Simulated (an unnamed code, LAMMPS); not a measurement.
# Glassy 88SiO2-4K2O-4Li2O-4MgO (mol %) (71 atoms): a short ab initio trajectory

How do the atoms of glassy 88SiO2-4K2O-4Li2O-4MgO (mol %) (71 atoms) move, and what local order do they keep?

Program: the unnamed code. Level of theory: Kohn-Sham DFT, r2SCAN, PAW (set soft_2), plane waves. Results are calculated unless marked as measured.

## 1. Starting point

The cell holds 71 atoms: 21 Si, 2 K, 2 Li, 1 Mg and 45 O. Its edges and angles: a = 10.075 Å, b = 10.075 Å, c = 10.075 Å, α = 90.0°, β = 90.0°, γ = 90.0°. 71 atoms (21 Si, 2 K, 2 Li, 1 Mg, 45 O) placed at random at 2.28 g/cm³, melted at 4000 K for 10 ps at fixed volume with the Morse and Coulomb pair potential with partial charges (Pedone, Malavasi, Menziani, Cormack and Segre, J. Phys. Chem. B 110, 11780 (2006)). Quenched from 4000 K to 300 K at 10 K/ps and fixed volume, held 10 ps at zero pressure.

What the set-up can't give: The quench rate of 10 K/ps is orders of magnitude faster than experiment, which tends to freeze in extra defects. The network of bonds at the start is that of the classical potential that made the cell, and needn't be the one that DFT or experiment would give. The Brillouin zone is sampled at Γ only, in a cell whose shortest periodic width is 10 Å.

## 2. How the cell was made

A classical potential makes the cell.

This step: classical MD, Morse and Coulomb pair potential with partial charges (Pedone, Malavasi, Menziani, Cormack and Segre, J. Phys. Chem. B 110, 11780 (2006)) (LAMMPS 22 Jul 2025 - Update 4).

File in.lmp:

```
# melt-quench of Si21K2Li2Mg1O45
units metal
atom_style charge
boundary p p p
region box block 0 10.1272 0 10.1272 0 10.1272
create_box 5 box
mass 1 28.0850   # Si
mass 2 39.0983   # K
mass 3 6.9400   # Li
mass 4 24.3050   # Mg
mass 5 15.9990   # O
create_atoms 1 random 21 443278 NULL overlap 1.5 maxtry 2000
create_atoms 2 random 2 443285 NULL overlap 1.5 maxtry 2000
create_atoms 3 random 2 443292 NULL overlap 1.5 maxtry 2000
create_atoms 4 random 1 443299 NULL overlap 1.5 maxtry 2000
create_atoms 5 random 45 443306 NULL overlap 1.5 maxtry 2000
pair_style hybrid/overlay pedone 5.5 coul/long 8.0
pair_coeff * * coul/long
pair_coeff 1 5 pedone 0.340554 2.006700 2.100000 1   # Si-O
pair_coeff 2 5 pedone 0.011612 2.062605 3.305308 5   # K-O
pair_coeff 3 5 pedone 0.001114 3.429506 2.681360 1   # Li-O
pair_coeff 4 5 pedone 0.038908 2.281000 2.586153 5   # Mg-O
pair_coeff 5 5 pedone 0.042395 1.379316 3.618701 22   # O-O
set type 1 charge 2.4
set type 2 charge 0.6
set type 3 charge 0.6
set type 4 charge 1.2
set type 5 charge -1.2
kspace_style pppm 1.0e-4
neigh_modify delay 0 every 1 check yes
thermo_style custom step time temp pe press density
thermo_modify norm yes
timestep 0.002
thermo 100
# [... 15 lines left out ...]
fix md all nvt temp 4000 300 0.2
run 185000 post no
unfix md
thermo 1666
fix md all npt temp 300 300 0.2 iso 0 0 2
run 5000 post no
unfix md
write_dump all custom glass.dump id type xs ys zs modify sort id
```

On the command line:

```console
lmp -in in.lmp -log none -nocite
```

The log of the run:

```text
LAMMPS (22 Jul 2025 - Update 4)
Created orthogonal box = (0 0 0) to (10.1272 10.1272 10.1272)
Created 21 atoms
Created 2 atoms
Created 2 atoms
Created 1 atoms
Created 45 atoms
PPPM initialization ...
  G vector (1/distance) = 0.38909455
  grid = 12 12 12
  estimated relative force accuracy = 4.3000439e-05
   Step          Time           Temp          PotEng         Press         Density
         0   0              0             -3.9693019      427995.57      2.2800137
       100   0.2            0             -16.181277     -34108.033      2.2800137
       113   0.226          0             -16.214275     -20261.013      2.2800137
113 steps with 71 atoms
Minimization stats:
  Stopping criterion = energy tolerance
  Energy initial, next-to-last, final =
     -3.96930185587021  -16.2127912970479  -16.2142751589945
  Force two-norm initial, final = 246.8192 2.0172039
  Iterations, force evaluations = 113 151
   Step          Time           Temp          PotEng         Press         Density
         0   0              4000          -16.214275      16958.751      2.2800137
       500   1              1809.4624     -15.902413     -12117.512      2.2800137
      1000   2              1743.1921     -15.983287     -24581.714      2.2800137
1000 steps with 71 atoms
   Step          Time           Temp          PotEng         Press         Density
      1000   2              1743.1921     -15.983287     -24581.714      2.2800137
      1666   3.332          4651.3775     -15.571057      39032.001      2.2800137
      2499   4.998          4978.8666     -15.681169      8772.0763      2.2800137
      3332   6.664          4541.6225     -15.821942      15215.398      2.2800137
      4165   8.33           3947.7918     -15.78389       9212.3833      2.2800137
      4998   9.996          3598.2293     -15.585056      30934.41       2.2800137
[... 2 lines left out ...]
5000 steps with 71 atoms
   Step          Time           Temp          PotEng         Press         Density
[... 12 lines left out ...]
185000 steps with 71 atoms
   Step          Time           Temp          PotEng         Press         Density
[... 1 line left out ...]
    191590   383.18         301.34042     -16.296364     -5043.1657      2.3292724
    193256   386.512        255.81901     -16.30337      -8619.3772      2.3111209
    194922   389.844        322.7943      -16.30224       1468.9939      2.2996251
    196000   392            265.4487      -16.301122     -11318.299      2.3158442
5000 steps with 71 atoms
```

## 3. Dynamics started at 300 K

Without a thermostat the total energy must stay constant, which tests forces and time step. The time step is 1.0 fs.

File input.yaml:

```yaml
crystal:
  lattice:
    - [10.0747, 0.0, 0.0]
    - [0.0, 10.0747, 0.0]
    - [0.0, 0.0, 10.0747]
  atoms:
    - { symbol: Si, position: [0.76303, 0.28903, 0.75232] }
    - { symbol: Si, position: [0.87015, 0.58659, 0.08168] }
    - { symbol: Si, position: [0.97332, 0.668, 0.37082] }
    - { symbol: Si, position: [0.9226, 0.01089, 0.21103] }
    - { symbol: Si, position: [0.23813, 0.86567, 0.85078] }
    - { symbol: Si, position: [0.27088, 0.75561, 0.3897] }
    - { symbol: Si, position: [0.2165, 0.94064, 0.15564] }
    - { symbol: Si, position: [0.89724, 0.94708, 0.49672] }
    - { symbol: Si, position: [0.8522, 0.27251, 0.04494] }
    - { symbol: Si, position: [0.63075, 0.02042, 0.64385] }
    - { symbol: Si, position: [0.18957, 0.00323, 0.578] }
    - { symbol: Si, position: [0.28571, 0.25021, 0.18013] }
    - { symbol: Si, position: [0.54493, 0.81368, 0.88377] }
    - { symbol: Si, position: [0.28206, 0.39704, 0.89902] }
    - { symbol: Si, position: [0.55864, 0.17325, 0.1025] }
    - { symbol: Si, position: [0.65274, 0.89507, 0.16324] }
    - { symbol: Si, position: [0.05902, 0.6084, 0.84211] }
    - { symbol: Si, position: [0.55455, 0.51653, 0.8033] }
    - { symbol: Si, position: [0.22867, 0.29776, 0.46565] }
    - { symbol: Si, position: [0.96968, 0.43962, 0.57107] }
    - { symbol: Si, position: [0.45605, 0.50464, 0.49946] }
    - { symbol: K, position: [0.69768, 0.28933, 0.38463] }
    - { symbol: K, position: [0.6971, 0.68948, 0.54861] }
    - { symbol: Li, position: [0.50164, 0.93568, 0.36256] }
    - { symbol: Li, position: [0.38766, 0.15504, 0.80757] }
    - { symbol: Mg, position: [0.58734, 0.60518, 0.23878] }
    - { symbol: O, position: [0.0318, 0.99772, 0.56388] }
    - { symbol: O, position: [0.37242, 0.6497, 0.44768] }
    - { symbol: O, position: [0.57602, 0.92148, 0.76629] }
    - { symbol: O, position: [0.28146, 0.30772, 0.77435] }
    - { symbol: O, position: [0.91048, 0.42122, 0.08611] }
    - { symbol: O, position: [0.62247, 0.7991, 0.27917] }
    - { symbol: O, position: [0.5936, 0.66249, 0.83629] }
    - { symbol: O, position: [0.49754, 0.53097, 0.64529] }
    - { symbol: O, position: [0.94108, 0.6418, 0.95301] }
    - { symbol: O, position: [0.17046, 0.51434, 0.89335] }
    - { symbol: O, position: [0.57876, 0.49973, 0.39594] }
    - { symbol: O, position: [0.09543, 0.3666, 0.52061] }
    - { symbol: O, position: [0.268, 0.08854, 0.17679] }
    - { symbol: O, position: [0.12996, 0.6772, 0.38225] }
    - { symbol: O, position: [0.67088, 0.41245, 0.79323] }
    - { symbol: O, position: [0.45024, 0.25383, 0.1944] }
    - { symbol: O, position: [0.91697, 0.80026, 0.44218] }
    - { symbol: O, position: [0.23553, 0.97513, 0.73103] }
    - { symbol: O, position: [0.77403, 0.95767, 0.59268] }
    - { symbol: O, position: [0.70107, 0.25542, 0.09309] }
    - { symbol: O, position: [0.84605, 0.25845, 0.88902] }
    - { symbol: O, position: [0.35667, 0.38233, 0.48602] }
    - { symbol: O, position: [0.00481, 0.53533, 0.70728] }
    - { symbol: O, position: [0.66752, 0.16667, 0.70609] }
    - { symbol: O, position: [0.24192, 0.88185, 0.48751] }
    - { symbol: O, position: [0.50305, 0.14384, 0.96362] }
    - { symbol: O, position: [0.38092, 0.79991, 0.87647] }
    - { symbol: O, position: [0.53062, 0.02314, 0.52798] }
    - { symbol: O, position: [0.20412, 0.30985, 0.30157] }
    - { symbol: O, position: [0.43308, 0.4692, 0.89364] }
    - { symbol: O, position: [0.29537, 0.82864, 0.24724] }
    - { symbol: O, position: [0.26174, 0.32212, 0.04081] }
    - { symbol: O, position: [0.86015, 0.33167, 0.63135] }
    - { symbol: O, position: [0.58701, 0.03764, 0.18527] }
    - { symbol: O, position: [0.59963, 0.85027, 0.02627] }
    - { symbol: O, position: [0.20447, 0.91249, 0.9949] }
    - { symbol: O, position: [0.06447, 0.94293, 0.21129] }
    - { symbol: O, position: [0.71401, 0.59127, 0.10043] }
    - { symbol: O, position: [0.87906, 0.03897, 0.3674] }
    - { symbol: O, position: [0.91846, 0.14502, 0.11861] }
    - { symbol: O, position: [0.91918, 0.54527, 0.46301] }
    - { symbol: O, position: [0.22785, 0.14324, 0.51224] }
    - { symbol: O, position: [0.1208, 0.754, 0.80833] }
    - { symbol: O, position: [0.92924, 0.64831, 0.21762] }
    - { symbol: O, position: [0.80749, 0.91462, 0.15597] }
kpoints:
  mp_grid: { grid: [1, 1, 1] }
hamiltonian:
  xc: r2scan
scf:
  occupations: { method: gaussian, width: 0.05 }
output:
  forces: true
md:
  timestep: 1.0
  n_steps: 212
  ensemble: nve
  temperature: 300
  initial_velocities: maxwell_boltzmann
  seed: 823
```

On the command line:

```console
dft run input.yaml --threads 4 --pin off --max-ram 8192MiB --backend cpu --events-out ev --progress --plain --runs-dir out
```

The log of the run:

```text
Warning: md: disabling space-group detection — thermal motion breaks the input geometry's symmetry, so no spatial operation reduces the k-mesh or symmetrises the density; time reversal is kept, so that k and −k are solved as one point where they differ and the mesh holds both, and exact exchange and, on two spinor components, a DFT+U term hold to it where the run has them: [...]
Engine: dft, aarch64-unknown-linux-gnu
Pseudopotentials: kind: paw
Pseudopotential: Si, paw, valence charge 4, recommended cutoff 500 eV (meta_gga), Si.paw
Pseudopotential: K, paw, valence charge 9, recommended cutoff 500 eV (meta_gga), K.paw
Pseudopotential: Li, paw, valence charge 3, recommended cutoff 500 eV (meta_gga), Li.paw
Pseudopotential: Mg, paw, valence charge 10, recommended cutoff 500 eV (meta_gga), Mg.paw
Pseudopotential: O, paw, valence charge 6, recommended cutoff 500 eV (meta_gga), O.paw
[... 6 lines on functional and potentials left out ...]
Crystal: 71 atoms, lattice volume = 1022.578 Å³
Basis set: ecut = 500 eV, 25821 PW (Γ), exchange–correlation on 300×300×300 points (64 copies of the dense FFT grid, shifted against one another)
Bands: 265, of which v1, the nominal top of the filled ones, is band 194 counted from 1 (193 counted from 0)
Symmetry: 1 space group operations
k-points: 1
[... 15 lines on functional and potentials left out ...]
Initial density: superposition of atomic densities (neutral atoms: chi_scale 0, normalization atom), corrected by the library's trained network
Initial wavefunctions: pseudopotential atomic-orbital guess
Functional: x = r2scan, c = r2scan; τ floored in thin density (d = 2e-4 eV/Å³)
SCF iter   1: F=—  HF=-44509.958929 eV  |F-HF|=—  |Δ(HF+E_count)|=         —  Δρ=7.09e-3  dr2=5.52e-1  dr2_τ=5.68e0  ethr=1.77e-3  ⟨swp⟩=6.0  Hψ=1265  notcnv=0  defer=60
preconditioner: auto → Resta (q_TF=auto, 2.321 Å⁻¹)  ε∞=2.7  [insulator: Δε(μ)=3.850 eV  Ē_g=17.307 eV  σ=0.050 eV  W_gap=1.00  n_scr=202 (ndim 8)  ℏωp=22.4 eV  f_vac=0.193  D(μ)=0.00/eV (n_scr^D=0)  ε∞_Penn≈2.7]
SCF iter   2: F=—  HF=-44511.838192 eV  |F-HF|=—  |Δ(HF+E_count)|=    1.88e0  Δρ=4.52e-3  dr2=1.50e-1  dr2_τ=1.20e-2  ethr=1.42e-4  ⟨swp⟩=3.0  Hψ=499  notcnv=0  defer=66
SCF iter   3: F=—  HF=-44511.818267 eV  |F-HF|=—  |Δ(HF+E_count)|=   1.99e-2  Δρ=1.01e-3  dr2=1.15e-2  dr2_τ=2.07e-3  ethr=3.86e-5  ⟨swp⟩=2.0  Hψ=392  notcnv=0  defer=26
automatic band count: iteration 3 solves 225 bands in place of 265: the levels show a gap, and the empty bands left out lie too high to hold charge; the band table lists the bands solved (type scf.n_extra_bands for more)
SCF iter   4: F=—  HF=-44511.817116 eV  |F-HF|=—  |Δ(HF+E_count)|=   1.15e-3  Δρ=4.81e-4  dr2=1.80e-3  dr2_τ=2.92e-4  ethr=2.97e-6  ⟨swp⟩=2.0  Hψ=350  notcnv=0  defer=26
SCF iter   5: F=—  HF=-44511.816932 eV  |F-HF|=—  |Δ(HF+E_count)|=   1.84e-4  Δρ=1.36e-4  dr2=2.32e-4  dr2_τ=1.40e-5  ethr=4.65e-7  ⟨swp⟩=2.0  Hψ=344  notcnv=0  defer=26
SCF iter   6: F=—  HF=-44511.817030 eV  |F-HF|=—  |Δ(HF+E_count)|=   9.77e-5  Δρ=7.72e-5  dr2=5.37e-5  dr2_τ=5.81e-6  ethr=5.97e-8  ⟨swp⟩=2.0  Hψ=354  notcnv=0  defer=26
SCF iter   7: F=—  HF=-44511.815395 eV  |F-HF|=—  |Δ(HF+E_count)|=   1.63e-3  Δρ=1.95e-5  dr2=4.08e-6  dr2_τ=3.77e-7  ethr=1.38e-8  ⟨swp⟩=2.0  Hψ=414  notcnv=0  defer=26
SCF iter   8: F=—  HF=-44511.815399 eV  |F-HF|=—  |Δ(HF+E_count)|=   3.81e-6  Δρ=1.01e-5  dr2=1.07e-6  dr2_τ=8.07e-8  ethr=1.05e-9  ⟨swp⟩=2.0  Hψ=390  notcnv=0  defer=26
SCF iter   9: F=—  HF=-44511.815399 eV  |F-HF|=—  |Δ(HF+E_count)|=   2.05e-7  Δρ=2.51e-6  dr2=7.96e-8  dr2_τ=5.16e-9  ethr=2.76e-10  ⟨swp⟩=2.0  Hψ=390  notcnv=0  defer=26
SCF iter  10: F=-44511.815400 eV  HF=-44511.815400 eV  |F-HF|=2.31e-9  |Δ(HF+E_count)|=   7.98e-8  Δρ=1.58e-6  dr2=2.26e-8  dr2_τ=2.73e-9  ethr=1.83e-11  ⟨swp⟩=5.0  Hψ=804  notcnv=0
SCF 1 converged in 10 iterations: F = -44511.815400 eV  dr2 = 2.26e-8
[...]
md step     7: t =     7.00 fs  T =   410.2 K  F+E_penalty+E_count = -44512.81631715 eV  E_kin = 3.711667 eV  conserved = -44509.10464995 eV  (3 SCF iters)
md step     9: t =     9.00 fs  T =   445.3 K  F+E_penalty+E_count = -44513.13454727 eV  E_kin = 4.028940 eV  conserved = -44509.10560724 eV  (3 SCF iters)
md step    11: t =    11.00 fs  T =   464.9 K  F+E_penalty+E_count = -44513.31158202 eV  E_kin = 4.206386 eV  conserved = -44509.10519618 eV  (4 SCF iters)
md step    13: t =    13.00 fs  T =   471.1 K  F+E_penalty+E_count = -44513.36650160 eV  E_kin = 4.262202 eV  conserved = -44509.10429996 eV  (3 SCF iters)
md step    15: t =    15.00 fs  T =   469.2 K  F+E_penalty+E_count = -44513.34968746 eV  E_kin = 4.245821 eV  conserved = -44509.10386628 eV  (4 SCF iters)
md step    17: t =    17.00 fs  T =   462.3 K  F+E_penalty+E_count = -44513.28662089 eV  E_kin = 4.182579 eV  conserved = -44509.10404199 eV  (4 SCF iters)
md step    19: t =    19.00 fs  T =   449.1 K  F+E_penalty+E_count = -44513.16761779 eV  E_kin = 4.063390 eV  conserved = -44509.10422802 eV  (4 SCF iters)
md step    21: t =    21.00 fs  T =   428.7 K  F+E_penalty+E_count = -44512.98276432 eV  E_kin = 3.879085 eV  conserved = -44509.10367886 eV  (5 SCF iters)
md step    23: t =    23.00 fs  T =   404.8 K  F+E_penalty+E_count = -44512.76511456 eV  E_kin = 3.662801 eV  conserved = -44509.10231309 eV  (3 SCF iters)
md step    25: t =    25.00 fs  T =   385.9 K  F+E_penalty+E_count = -44512.59315724 eV  E_kin = 3.492036 eV  conserved = -44509.10112102 eV  (3 SCF iters)
[...]
md step   205: t =   205.00 fs  T =   411.0 K  F+E_penalty+E_count = -44512.82203106 eV  E_kin = 3.719051 eV  conserved = -44509.10297959 eV  (4 SCF iters)
md step   207: t =   207.00 fs  T =   422.1 K  F+E_penalty+E_count = -44512.92403679 eV  E_kin = 3.819470 eV  conserved = -44509.10456641 eV  (3 SCF iters)
md step   209: t =   209.00 fs  T =   424.0 K  F+E_penalty+E_count = -44512.94118378 eV  E_kin = 3.836183 eV  conserved = -44509.10500072 eV  (3 SCF iters)
md step   211: t =   211.00 fs  T =   413.8 K  F+E_penalty+E_count = -44512.84768914 eV  E_kin = 3.743771 eV  conserved = -44509.10391838 eV  (4 SCF iters)
md step   212: t =   212.00 fs  T =   406.1 K  F+E_penalty+E_count = -44512.77719446 eV  E_kin = 3.674156 eV  conserved = -44509.10303875 eV  (8 SCF iters)
[...]
SCF 214 converged in 2 iterations: F = -44512.777194 eV  dr2 = 1.18e-8
SCF converged after 2 iterations
Free energy (F): -44512.777194 eV
Harris-Foulkes:  -44512.777194 eV  (|F-HF|=2.22e-8)
Internal energy: -44512.777194 eV  (E = F + TS)
E sigma→0 (E₀):  -44512.777194 eV
Fermi energy:    4.868777 eV
--- Per-component energies (eV) ---
  E_band       = -2819.865228
  E_kinetic    = 9638.409639
  E_local      = -28691.349875  (includes V_loc(G=0)·N_el)
  E_nonlocal   = 2665.497218
  E_hartree    = 10692.183133
  E_xc         = -4735.762294
  E_vxc        = -6321.596938  (∫ρ·V_xc dr)
  E_paw        = -20066.176811  (= ΣΔE_a)
  E_vpaw       = -1894.826863  (= ΣTr[D̂ρ^β])
  E_aug_tail   = 0.047578  (compensation charges beyond the density's cutoff)
  E_vtau       = 399.589269  (kinetic-family band-sum trace: ∫τ·v_τ [+ j·A + Jᵃ·Aᵃ] dr)
  E_ewald      = -14012.164771
  E_core_change = -3.461012  (= ΣΔE_core)
  E_smearing   = -0.000000  (= −TS)
  E_closure    = 0.000000  (closes the sum)
  Σ components = -44512.777194   (vs F -44512.777194, Δ=0.00e0)
--- Forces (eV/Å), atoms counted from 1 ---
  atom   1  Si     0.64479162    -0.00566235    -0.72822230
  atom   2  Si    -0.35626118    -2.09918065     0.32749593
  atom   3  Si     1.69978638    -1.14488248     0.95081160
  atom   4  Si     1.14605307    -0.32691393     0.61521926
  atom   5  Si     1.54516747     0.48008787     1.68714950
  atom   6  Si    -2.02237137    -0.28194228    -0.11226681
  atom   7  Si    -0.76057709     0.68900723    -0.42972077
  atom   8  Si    -1.20708093     0.91627916     0.81480238
  atom   9  Si     1.34549751    -0.37366528     0.23531643
  atom  10  Si    -0.44983141    -0.21238005     2.40042509
  atom  11  Si     0.98528103     0.37717433    -1.09995404
  atom  12  Si    -2.70855937    -2.60844094     2.74769883
  atom  13  Si    -0.20209585     0.37120073    -0.32650888
  atom  14  Si     0.56276993     1.67259523    -1.10272714
[...]
atom  70  O     -0.82354579    -0.36604211    -2.18190482
  atom  71  O      0.58667545     0.44650698     0.64435526
  max |Σ_I F_I| component: 8.13e-5 eV/Å
--- MD trajectory: 212 steps, t = 0.0 → 212.0 fs ---
  final state: T = 406.1 K   F+E_penalty+E_count = -44512.77719446 eV   E_kin = 3.674156 eV
  conserved energy: peak-to-peak 7.297e-3 eV (1.028e-4 eV/atom) over 212.0 fs
```

Run time: 41 min. Hardware: 4 threads of Arm Neoverse V2, shared host; peak memory 2.6 GiB; 2.7 h of CPU time.

The program notes that it switched symmetry off.

The trajectory, sampled:

```tsv
time (fs)	T (K)	potential (meV/atom)	conserved (meV/atom)
0.0	300	0.0	0.00
14.0	471	-21.8	-0.04
28.0	381	-10.3	-0.01
42.0	443	-18.3	-0.03
57.0	476	-22.4	-0.04
71.0	367	-8.5	0.00
85.0	368	-8.6	0.02
99.0	437	-17.5	-0.03
113.0	422	-15.6	0.00
127.0	437	-17.5	-0.01
141.0	466	-21.2	-0.05
155.0	441	-18.0	-0.03
170.0	398	-12.5	-0.01
184.0	450	-19.2	-0.03
198.0	425	-16.0	-0.03
212.0	406	-13.5	-0.03
```

Mean square displacement from the first frame to the last: Si 0.095 Å², K 0.39 Å², Li 0.14 Å², Mg 0.093 Å², O 0.19 Å².

The mean square displacement by time lag:

```tsv
time lag (fs)	K (Å²)	Li (Å²)	Mg (Å²)	O (Å²)	Si (Å²)
1.0	2.3e-5	1.3e-4	3.5e-5	6.4e-5	4.2e-5
5.0	5.7e-4	0.00315	8.7e-4	0.00157	0.00103
9.0	0.00186	0.00985	0.00273	0.00479	0.00312
18.0	0.00748	0.0337	0.00958	0.0155	0.00952
22.0	0.0112	0.0458	0.0132	0.0208	0.0121
27.0	0.0168	0.0601	0.0178	0.0277	0.0147
31.0	0.0220	0.0700	0.0211	0.0334	0.0163
36.0	0.0294	0.0795	0.0247	0.0407	0.0181
44.0	0.0432	0.0878	0.0285	0.0515	0.0209
49.0	0.0528	0.0894	0.0301	0.0571	0.0229
53.0	0.0610	0.0894	0.0311	0.0612	0.0246
57.0	0.0694	0.0891	0.0322	0.0650	0.0263
62.0	0.0803	0.0888	0.0338	0.0699	0.0286
71.0	0.100	0.0906	0.0375	0.0792	0.0321
75.0	0.109	0.0922	0.0394	0.0832	0.0332
79.0	0.118	0.0941	0.0414	0.0870	0.0340
84.0	0.129	0.0968	0.0440	0.0917	0.0350
88.0	0.137	0.0990	0.0461	0.0955	0.0361
97.0	0.154	0.105	0.0511	0.104	0.0397
101.0	0.161	0.108	0.0536	0.108	0.0415
106.0	0.170	0.112	0.0569	0.112	0.0437
```

Over the second half of 212 fs the temperature averages 438 K with swings of 22 K r.m.s. The conserved energy stays within 0.10 meV/atom, peak to peak. From first frame to last K has the largest mean square displacement, 0.39 Å² at the end; the farthest move is 0.87 Å. The mean temperature of 438 K lies well off the 300 K of the input: without a thermostat, the energy that the start releases heats the cell. The run spans 0.21 ps, too short for its means to be equilibrium values.

(Continued in part 2 of 2.)

[Logs are printed without paths, hosts, clocks, repeated set-up lines and the standing remarks that a program may print on its own settings, such as how far it seeks lower states.]

[Hosts, paths, dates, database ids (printed as entryN), source tags and the programs' standing remarks are cut or masked in the printed files.]
